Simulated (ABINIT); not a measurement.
An input for ABINIT 10.8.3 (CsI (Pm-3m)):

```
acell 3*1.0 Angstrom
rprim 
  4.566700000000 0.000000000000 0.000000000000
  0.000000000000 4.566700000000 0.000000000000
  0.000000000000 0.000000000000 4.566700000000
ntypat 2
znucl 55 53
natom 2
typat 1 2
xred 
  0.000000000000 0.000000000000 0.000000000000
  0.500000000000 0.500000000000 0.500000000000
pp_dirpath "pseudos"
pseudos "Cs.upf, I.upf"
ecut 31
iscf -2
irdden 1
kptopt 0
nkpt 50
kpt 
  0.00000000 0.00000000 0.00000000
  0.00000000 0.06250000 0.00000000
  0.00000000 0.12500000 0.00000000
  0.00000000 0.18750000 0.00000000
  0.00000000 0.25000000 0.00000000
  0.00000000 0.31250000 0.00000000
  0.00000000 0.37500000 0.00000000
  0.00000000 0.43750000 0.00000000
  0.00000000 0.50000000 0.00000000
  0.06250000 0.50000000 0.00000000
  0.12500000 0.50000000 0.00000000
  0.18750000 0.50000000 0.00000000
  0.25000000 0.50000000 0.00000000
  0.31250000 0.50000000 0.00000000
  0.37500000 0.50000000 0.00000000
  0.43750000 0.50000000 0.00000000
  0.50000000 0.50000000 0.00000000
  0.43750000 0.43750000 0.00000000
  0.37500000 0.37500000 0.00000000
  0.31250000 0.31250000 0.00000000
  0.25000000 0.25000000 0.00000000
  0.18750000 0.18750000 0.00000000
  0.12500000 0.12500000 0.00000000
  0.06250000 0.06250000 0.00000000
  0.00000000 0.00000000 0.00000000
  0.06250000 0.06250000 0.06250000
  0.12500000 0.12500000 0.12500000
  0.18750000 0.18750000 0.18750000
  0.25000000 0.25000000 0.25000000
  0.31250000 0.31250000 0.31250000
  0.37500000 0.37500000 0.37500000
  0.43750000 0.43750000 0.43750000
  0.50000000 0.50000000 0.50000000
  0.43750000 0.50000000 0.43750000
  0.37500000 0.50000000 0.37500000
  0.31250000 0.50000000 0.31250000
  0.25000000 0.50000000 0.25000000
  0.18750000 0.50000000 0.18750000
  0.12500000 0.50000000 0.12500000
  0.06250000 0.50000000 0.06250000
  0.00000000 0.50000000 0.00000000
  0.50000000 0.50000000 0.50000000
  0.50000000 0.50000000 0.43750000
  0.50000000 0.50000000 0.37500000
  0.50000000 0.50000000 0.31250000
  0.50000000 0.50000000 0.25000000
  0.50000000 0.50000000 0.18750000
  0.50000000 0.50000000 0.12500000
  0.50000000 0.50000000 0.06250000
  0.50000000 0.50000000 0.00000000
istwfk *1
nband 15
nbdbuf 2
tolwfr 1e-08
nstep 40
prtwf 0
prtvol 0
indata_prefix "in"
outdata_prefix "out"
tmpdata_prefix "tmp"
```

```sh
OMP_NUM_THREADS=1 mpirun -n 4 abinit run.abi > log
```

**Question.** How long will it take on 4 MPI ranks of Arm Neoverse V2, shared host, and how much memory?

It took 21 s; on shared hardware allow 11 s to 42 s. Peak host memory was 0.33 GiB.

[Paths, hosts, dates, memory and timing lines, banners, echoed tables and standing remarks are left out of the program output.]

[Logs are printed without paths, hosts, clocks, repeated set-up lines and the standing remarks that a program may print on its own settings, such as how far it seeks lower states.]

[Runs of the session that timed out or met a known fault of the program may be left out.]

[Hosts, paths, dates, database ids (printed as entryN), source tags and the programs' standing remarks are cut or masked in the printed files.]

[G0W0 gaps are taken among the corrected bands and points alone; a level outside them can change the order at an edge.]

[Where the unnamed code stands beside ABINIT at settings called matched, ABINIT's density can come from a denser mesh and the files from another edition; pairs whose starting gaps differed by over 0.03 eV were left out, so agreement reads better than it is.]
